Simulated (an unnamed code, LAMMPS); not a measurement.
# Which site? N in place of O in amorphous 21HfO2-79Al2O3 (mol %) (110 atoms)

Aim: make N in place of O at several sites of amorphous 21HfO2-79Al2O3 (mol %) (110 atoms), relax each, and compare their energies.

Method: Kohn-Sham DFT, PBE, PAW (set soft_2), plane waves, in the unnamed code.

### Step 1. The starting structure

The cell holds 110 atoms: 5 Hf, 38 Al and 67 O. Cell: a = 10.802 Å, b = 10.802 Å, c = 10.802 Å, α = 90.0°, β = 90.0°, γ = 90.0°. 110 atoms (5 Zr, 38 Al, 67 O) placed at random at 3.36 g/cm³, melted at 5000 K for 10 ps at fixed volume with the Morse and Coulomb pair potential with partial charges (Pedone, Malavasi, Menziani, Cormack and Segre, J. Phys. Chem. B 110, 11780 (2006)). Quenched from 5000 K to 300 K at 50 K/ps and fixed volume, held 5 ps, then minimised at fixed cell. Then Zr was replaced by Hf (the potential has no terms for the new elements, so the cell is a start for a DFT relaxation).

What the set-up can't give: The quench rate of 50 K/ps is many orders above laboratory rates, so the cell is likely richer in defects and strain than a real sample. The network of bonds at the start is that of the classical potential that made the cell, and needn't be the one that DFT or experiment would give. The Brillouin zone is sampled at Γ only, in a cell whose shortest periodic width is 11 Å. Spin–orbit coupling is left out, which matters for the levels of the heavy elements.

### Step 2. Single point at the start

The forces at the start show how far the geometry lies from a minimum of this functional.

The input, input.yaml:

```yaml
crystal:
  lattice:
    - [10.8017, 0.0, 0.0]
    - [0.0, 10.8017, 0.0]
    - [0.0, 0.0, 10.8017]
  atoms:
    - { symbol: Hf, position: [0.10679, 0.10672, 0.7009] }
    - { symbol: Hf, position: [0.96926, 0.06695, 0.23748] }
    - { symbol: Hf, position: [0.25632, 0.83582, 0.72598] }
    - { symbol: Hf, position: [0.04207, 0.41346, 0.89877] }
    - { symbol: Hf, position: [0.44294, 0.06804, 0.90656] }
    - { symbol: Al, position: [0.01286, 0.72593, 0.2605] }
    - { symbol: Al, position: [0.15646, 0.54276, 0.42792] }
    - { symbol: Al, position: [0.32126, 0.07634, 0.21052] }
    - { symbol: Al, position: [0.50925, 0.88678, 0.37532] }
    - { symbol: Al, position: [0.90234, 0.78285, 0.98375] }
    - { symbol: Al, position: [0.69799, 0.21352, 0.06971] }
    - { symbol: Al, position: [0.42409, 0.75488, 0.99912] }
    - { symbol: Al, position: [0.59305, 0.34573, 0.39045] }
    - { symbol: Al, position: [0.62368, 0.06771, 0.24238] }
    - { symbol: Al, position: [0.55898, 0.47999, 0.64133] }
    - { symbol: Al, position: [0.76971, 0.99992, 0.48792] }
    - { symbol: Al, position: [0.76708, 0.8209, 0.26026] }
    - { symbol: Al, position: [0.23191, 0.30205, 0.55] }
    - { symbol: Al, position: [0.85697, 0.52291, 0.38726] }
    - { symbol: Al, position: [0.053, 0.39232, 0.21281] }
    - { symbol: Al, position: [0.74098, 0.36133, 0.87726] }
    - { symbol: Al, position: [0.5665, 0.88338, 0.69822] }
    - { symbol: Al, position: [0.64646, 0.6373, 0.85709] }
    - { symbol: Al, position: [0.85052, 0.43836, 0.63369] }
    - { symbol: Al, position: [0.35802, 0.31814, 0.78649] }
    - { symbol: Al, position: [0.70103, 0.71409, 0.55612] }
    - { symbol: Al, position: [0.5357, 0.49142, 0.06324] }
    - { symbol: Al, position: [0.42576, 0.69637, 0.4887] }
    - { symbol: Al, position: [0.91876, 0.10181, 0.91586] }
    - { symbol: Al, position: [0.1507, 0.97841, 0.99608] }
    - { symbol: Al, position: [0.81673, 0.55831, 0.0938] }
    - { symbol: Al, position: [0.34188, 0.36388, 0.30279] }
    - { symbol: Al, position: [0.2659, 0.54937, 0.6939] }
    - { symbol: Al, position: [0.1625, 0.69469, 0.0159] }
    - { symbol: Al, position: [0.66865, 0.9332, 0.99164] }
    - { symbol: Al, position: [0.6425, 0.22034, 0.66162] }
    - { symbol: Al, position: [0.60598, 0.58479, 0.3169] }
    - { symbol: Al, position: [0.9638, 0.2418, 0.44258] }
    - { symbol: Al, position: [0.99974, 0.64652, 0.76981] }
    - { symbol: Al, position: [0.20041, 0.92552, 0.4215] }
    - { symbol: Al, position: [0.28717, 0.32554, 0.05613] }
    - { symbol: Al, position: [0.26988, 0.71255, 0.26539] }
    - { symbol: Al, position: [0.83056, 0.90678, 0.74728] }
    - { symbol: O, position: [0.32009, 0.23892, 0.19216] }
    - { symbol: O, position: [0.65544, 0.56121, 0.15484] }
    - { symbol: O, position: [0.50968, 0.88372, 0.959] }
    - { symbol: O, position: [0.29384, 0.62681, 0.40094] }
    - { symbol: O, position: [0.55591, 0.59534, 0.52785] }
    - { symbol: O, position: [0.00519, 0.25175, 0.28366] }
    - { symbol: O, position: [0.78598, 0.11734, 0.17681] }
    - { symbol: O, position: [0.14233, 0.80292, 0.33259] }
    - { symbol: O, position: [0.79736, 0.20402, 0.94137] }
    - { symbol: O, position: [0.91087, 0.47456, 0.21455] }
    - { symbol: O, position: [0.51742, 0.62585, 0.95812] }
    - { symbol: O, position: [0.19687, 0.46343, 0.56449] }
    - { symbol: O, position: [0.41984, 0.94392, 0.74508] }
    - { symbol: O, position: [0.68403, 0.0982, 0.57599] }
    - { symbol: O, position: [0.1793, 0.98405, 0.83463] }
    - { symbol: O, position: [0.28282, 0.74668, 0.90356] }
    - { symbol: O, position: [0.90657, 0.38327, 0.48932] }
    - { symbol: O, position: [0.07745, 0.83584, 0.02138] }
    - { symbol: O, position: [0.62927, 0.35709, 0.0156] }
    - { symbol: O, position: [0.75374, 0.6957, 0.36413] }
    - { symbol: O, position: [0.55971, 0.84191, 0.53805] }
    - { symbol: O, position: [0.05174, 0.60997, 0.92996] }
    - { symbol: O, position: [0.18084, 0.42624, 0.3132] }
    - { symbol: O, position: [0.26724, 0.22372, 0.69011] }
    - { symbol: O, position: [0.9171, 0.88512, 0.27427] }
    - { symbol: O, position: [0.67768, 0.9545, 0.35694] }
    - { symbol: O, position: [0.52908, 0.20284, 0.77879] }
    - { symbol: O, position: [0.9208, 0.77984, 0.80036] }
    - { symbol: O, position: [0.63201, 0.73129, 0.73068] }
    - { symbol: O, position: [0.64974, 0.48821, 0.78972] }
    - { symbol: O, position: [0.1417, 0.64304, 0.16988] }
    - { symbol: O, position: [0.6769, 0.95348, 0.79859] }
    - { symbol: O, position: [0.58942, 0.09363, 0.03965] }
    - { symbol: O, position: [0.4813, 0.44848, 0.3165] }
    - { symbol: O, position: [0.00774, 0.60299, 0.39167] }
    [... 26 atom lines left out ...]
    - { symbol: O, position: [0.51466, 0.72355, 0.33152] }
    - { symbol: O, position: [0.76891, 0.67482, 0.9505] }
    - { symbol: O, position: [0.34526, 0.24176, 0.92999] }
    - { symbol: O, position: [0.16974, 0.95309, 0.58552] }
    - { symbol: O, position: [0.13716, 0.6813, 0.70081] }
    - { symbol: O, position: [0.34022, 0.28572, 0.44188] }
kpoints:
  mp_grid: { grid: [1, 1, 1] }
hamiltonian:
  xc: pbe
scf:
  occupations: { method: fermi_dirac, width: 0.025 }
output:
  forces: true
```

Started as:

```bash
> dft run input.yaml --threads 4 --pin off --max-ram 8192MiB --backend cpu --events-out ev --progress --plain --runs-dir out
```

Numbers of over 12 decimals in the logs are rounded to 6 here.

The log of the run:

```text
[...]
Pseudopotentials: kind: paw
Pseudopotential: Hf, paw, valence charge 26, recommended cutoff 420 eV (normal), Hf.paw
Pseudopotential: Al, paw, valence charge 3, recommended cutoff 420 eV (normal), Al.paw
Pseudopotential: O, paw, valence charge 6, recommended cutoff 420 eV (normal), O.paw
[... 5 lines on functional and potentials left out ...]
Crystal: 110 atoms, lattice volume = 1260.307 Å³
Basis set: ecut = 420 eV, 24573 PW (Γ), exchange–correlation on 150×150×150 points (8 copies of the dense FFT grid, shifted against one another)
Bands: 433, of which v1, the nominal top of the filled ones, is band 323 counted from 1 (322 counted from 0)
Symmetry: 1 space group operations
Space group: P1 (ITA 1), of the structure as read, at distance tolerance 1.1e-4 Å
k-points: 1
[... 7 lines on functional and potentials left out ...]
Initial density: superposition of atomic densities (neutral atoms: chi_scale 0, normalization atom), corrected by the library's trained network
Initial wavefunctions: pseudopotential atomic-orbital guess
[...]
SCF iter   1: F=—  HF=-137200.488327 eV  |F-HF|=—  |Δ(HF+E_count)|=         —  Δρ=2.52e-3  dr2=7.76e-2  ethr=1.77e-3  ⟨swp⟩=6.0  Hψ=1844  notcnv=0  defer=26
preconditioner: auto → Resta (q_TF=auto, 2.441 Å⁻¹)  ε∞=3.9  [insulator: Δε(μ)=3.629 eV  Ē_g=15.070 eV  σ=0.025 eV  W_gap=1.00  n_scr=304 (ndim 8)  ℏωp=25.7 eV  f_vac=0.051  D(μ)=0.00/eV (n_scr^D=0)  ε∞_Penn≈3.9]
SCF iter   2: F=—  HF=-137200.495440 eV  |F-HF|=—  |Δ(HF+E_count)|=   7.11e-3  Δρ=1.33e-3  dr2=1.84e-2  ethr=1.20e-5  ⟨swp⟩=2.0  Hψ=810  notcnv=0  defer=101
SCF iter   3: F=—  HF=-137200.500314 eV  |F-HF|=—  |Δ(HF+E_count)|=   4.87e-3  Δρ=5.64e-4  dr2=5.09e-3  ethr=2.86e-6  ⟨swp⟩=2.0  Hψ=589  notcnv=0  defer=42
automatic band count: iteration 3 solves 374 bands in place of 433: the levels show a gap, and the empty bands left out lie too high to hold charge; the band table lists the bands solved (type scf.n_extra_bands for more)
SCF iter   4: F=—  HF=-137200.500720 eV  |F-HF|=—  |Δ(HF+E_count)|=   4.07e-4  Δρ=1.58e-4  dr2=3.73e-4  ethr=7.89e-7  ⟨swp⟩=2.0  Hψ=589  notcnv=0  defer=42
SCF iter   5: F=—  HF=-137200.500777 eV  |F-HF|=—  |Δ(HF+E_count)|=   5.71e-5  Δρ=1.15e-4  dr2=1.46e-4  ethr=5.77e-8  ⟨swp⟩=2.0  Hψ=655  notcnv=0  defer=42
SCF iter   6: F=—  HF=-137200.500752 eV  |F-HF|=—  |Δ(HF+E_count)|=   2.50e-5  Δρ=2.72e-5  dr2=1.02e-5  ethr=2.26e-8  ⟨swp⟩=2.0  Hψ=655  notcnv=0  defer=42
SCF iter   7: F=—  HF=-137200.498826 eV  |F-HF|=—  |Δ(HF+E_count)|=   1.93e-3  Δρ=1.46e-5  dr2=2.54e-6  ethr=1.58e-9  ⟨swp⟩=2.0  Hψ=697  notcnv=0  defer=42
SCF iter   8: F=—  HF=-137200.498827 eV  |F-HF|=—  |Δ(HF+E_count)|=   1.09e-6  Δρ=7.46e-6  dr2=6.67e-7  ethr=3.93e-10  ⟨swp⟩=2.0  Hψ=655  notcnv=0  defer=42
SCF iter   9: F=-137200.498828 eV  HF=-137200.498828 eV  |F-HF|=3.94e-8  |Δ(HF+E_count)|=   3.07e-7  Δρ=1.75e-6  dr2=5.32e-8  ethr=1.55e-11  ⟨swp⟩=2.0  Hψ=1352  notcnv=0
SCF 1 converged in 9 iterations: F = -137200.498828 eV  dr2 = 5.32e-8
[...]
SCF converged after 9 iterations
Free energy (F): -137200.498828 eV
Harris-Foulkes:  -137200.498828 eV  (|F-HF|=3.94e-8)
Internal energy: -137200.498828 eV  (E = F + TS)
E sigma→0 (E₀):  -137200.498828 eV
Fermi energy:    7.896454 eV
--- Per-component energies (eV) ---
[...]
Σ components = -137200.498828   (vs F -137200.498828, Δ=0.00e0)
--- Forces (eV/Å), atoms counted from 1 ---
  atom   1  Hf    -0.42160608     0.33561537     0.40272261
  atom   2  Hf    -0.87273482    -0.18254534    -0.57783038
  atom   3  Hf     0.09856139    -0.72688108    -0.02548098
  atom   4  Hf     0.30047938    -0.74483542    -0.42621121
[...]
atom 110  O      0.97509144    -0.70304260    -0.45484163
  max |Σ_I F_I| component: 1.12e-4 eV/Å
```

Elapsed: 51 s, on 4 threads of Intel Xeon at 2.50GHz (Skylake/Cascade Lake), shared host; peak memory 1.8 GiB; 95 s of CPU time.

The column dr2 measures how far the density is from self-consistency, as an energy; F and HF (Harris–Foulkes) agree once it is small.

The r.m.s. force at the start is 0.44 eV/Å.

### Step 3. Relaxation

With the cell held, the atoms are moved downhill towards a nearby minimum.

The input, input.yaml:

```yaml
crystal:
  lattice:
    - [10.8017, 0.0, 0.0]
    - [0.0, 10.8017, 0.0]
    - [0.0, 0.0, 10.8017]
  atoms:
    [... the 110 atom lines of step 2 ...]
kpoints:
  mp_grid: { grid: [1, 1, 1] }
hamiltonian:
  xc: pbe
scf:
  occupations: { method: fermi_dirac, width: 0.025 }
output:
  forces: true
relax:
  f_tol: 0.05
  max_steps: 150
```

The log of the run:

```text
[...]
Crystal: 110 atoms, lattice volume = 1260.307 Å³
Basis set: ecut = 420 eV, 24573 PW (Γ), exchange–correlation on 150×150×150 points (8 copies of the dense FFT grid, shifted against one another)
Bands: 433, of which v1, the nominal top of the filled ones, is band 323 counted from 1 (322 counted from 0)
Symmetry: 1 space group operations
[...]
k-points: 1
[...]
SCF iter   1: F=—  HF=-137200.488326 eV  |F-HF|=—  |Δ(HF+E_count)|=         —  Δρ=2.52e-3  dr2=7.76e-2  ethr=1.77e-3  ⟨swp⟩=6.0  Hψ=1844  notcnv=0  defer=26
[...]
SCF iter   5: F=—  HF=-137200.498836 eV  |F-HF|=—  |Δ(HF+E_count)|=   1.15e-4  Δρ=1.15e-4  dr2=1.46e-4  ethr=5.78e-8  ⟨swp⟩=2.0  Hψ=655  notcnv=0  defer=101
SCF iter   6: F=-137200.498824 eV  HF=-137200.498819 eV  |F-HF|=4.55e-6  |Δ(HF+E_count)|=   1.64e-5  Δρ=2.72e-5  dr2=1.02e-5  ethr=9.67e-9  ⟨swp⟩=2.0  Hψ=1327  notcnv=0
SCF 1 converged in 6 iterations: F = -137200.498824 eV  dr2 = 1.02e-5
[...]
relax step   1: F+E_penalty+E_count = -137200.49882379 eV  Δ(F+E_penalty+E_count) = +0.000e0 eV  max|allowed force component| = 1.505e0 eV/Å  Δτ_max = 0.0000 Å  (6 SCF iters, dr2 threshold 6.25e-5 eV, accepted)
[...]
relax step   2: F+E_penalty+E_count = -137201.60025681 eV  Δ(F+E_penalty+E_count) = -1.101e0 eV  max|allowed force component| = 7.544e-1 eV/Å  Δτ_max = 0.0935 Å  (6 SCF iters, dr2 threshold 1.00e-4 eV, accepted)
[...]
relax step   3: F+E_penalty+E_count = -137202.26165303 eV  Δ(F+E_penalty+E_count) = -6.614e-1 eV  max|allowed force component| = 6.212e-1 eV/Å  Δτ_max = 0.0912 Å  (7 SCF iters, dr2 threshold 3.56e-5 eV, accepted)
relax step   4: F+E_penalty+E_count = -137202.85617379 eV  Δ(F+E_penalty+E_count) = -5.945e-1 eV  max|allowed force component| = 5.727e-1 eV/Å  Δτ_max = 0.2000 Å  (7 SCF iters, dr2 threshold 9.69e-5 eV, accepted)
relax step   5: F+E_penalty+E_count = -137203.27070814 eV  Δ(F+E_penalty+E_count) = -4.145e-1 eV  max|allowed force component| = 1.905e-1 eV/Å  Δτ_max = 0.2000 Å  (7 SCF iters, dr2 threshold 1.00e-4 eV, accepted)
relax step   6: F+E_penalty+E_count = -137203.41162334 eV  Δ(F+E_penalty+E_count) = -1.409e-1 eV  max|allowed force component| = 1.128e-1 eV/Å  Δτ_max = 0.2000 Å  (8 SCF iters, dr2 threshold 4.02e-6 eV, accepted)
relax step   7: F+E_penalty+E_count = -137203.42476691 eV  Δ(F+E_penalty+E_count) = -1.314e-2 eV  max|allowed force component| = 5.887e-2 eV/Å  Δτ_max = 0.0524 Å  (9 SCF iters, accepted)
[...]
relax step   8: F+E_penalty+E_count = -137203.42601642 eV  Δ(F+E_penalty+E_count) = -1.250e-3 eV  max|allowed force component| = 1.277e-2 eV/Å  Δτ_max = 0.0165 Å  (7 SCF iters, accepted)
SCF converged after 7 iterations
Free energy (F): -137203.426016 eV
[...]
Internal energy: -137203.426016 eV  (E = F + TS)
E sigma→0 (E₀):  -137203.426016 eV
Fermi energy:    7.928036 eV
[...]
Σ components = -137203.426016   (vs F -137203.426016, Δ=0.00e0)
--- Forces (eV/Å), atoms counted from 1 ---
  atom   1  Hf     0.01092207    -0.00678542    -0.00426133
  atom   2  Hf     0.01277023    -0.00335421    -0.00708408
  atom   3  Hf    -0.00618352    -0.00052697    -0.00789726
  atom   4  Hf    -0.00009294     0.00150626     0.00436831
[...]
atom 110  O     -0.00129670     0.00007307    -0.00123480
  max |Σ_I F_I| component: 8.30e-5 eV/Å
--- Relaxed structure (8 steps of the walk, 8 accepted, 0 SCFs on fresh bases) ---
  F+E_penalty+E_count = -137203.42601642 eV   max|allowed force component| = 1.277e-2 eV/Å
  atoms:
    - { symbol: Hf, position: [0.106358, 0.105230, 0.707983] }
    - { symbol: Hf, position: [0.954700, 0.070009, 0.233263] }
    - { symbol: Hf, position: [0.269926, 0.833643, 0.712973] }
    - { symbol: Hf, position: [0.048198, 0.407079, 0.898595] }
[...]
- { symbol: O, position: [0.342384, 0.271168, 0.446176] }
```

Run time: 5.5 min. Hardware: 4 threads; peak memory 1.8 GiB.

The relaxation converged after 8 steps, 2.93 eV below its start, with a largest force component of 0.013 eV/Å.

[end of part 1 of 4]

[Logs are printed without paths, hosts, clocks, repeated set-up lines and the standing remarks that a program may print on its own settings, such as how far it seeks lower states.]

[Hosts, paths, dates, database ids (printed as entryN), source tags and the programs' standing remarks are cut or masked in the printed files.]
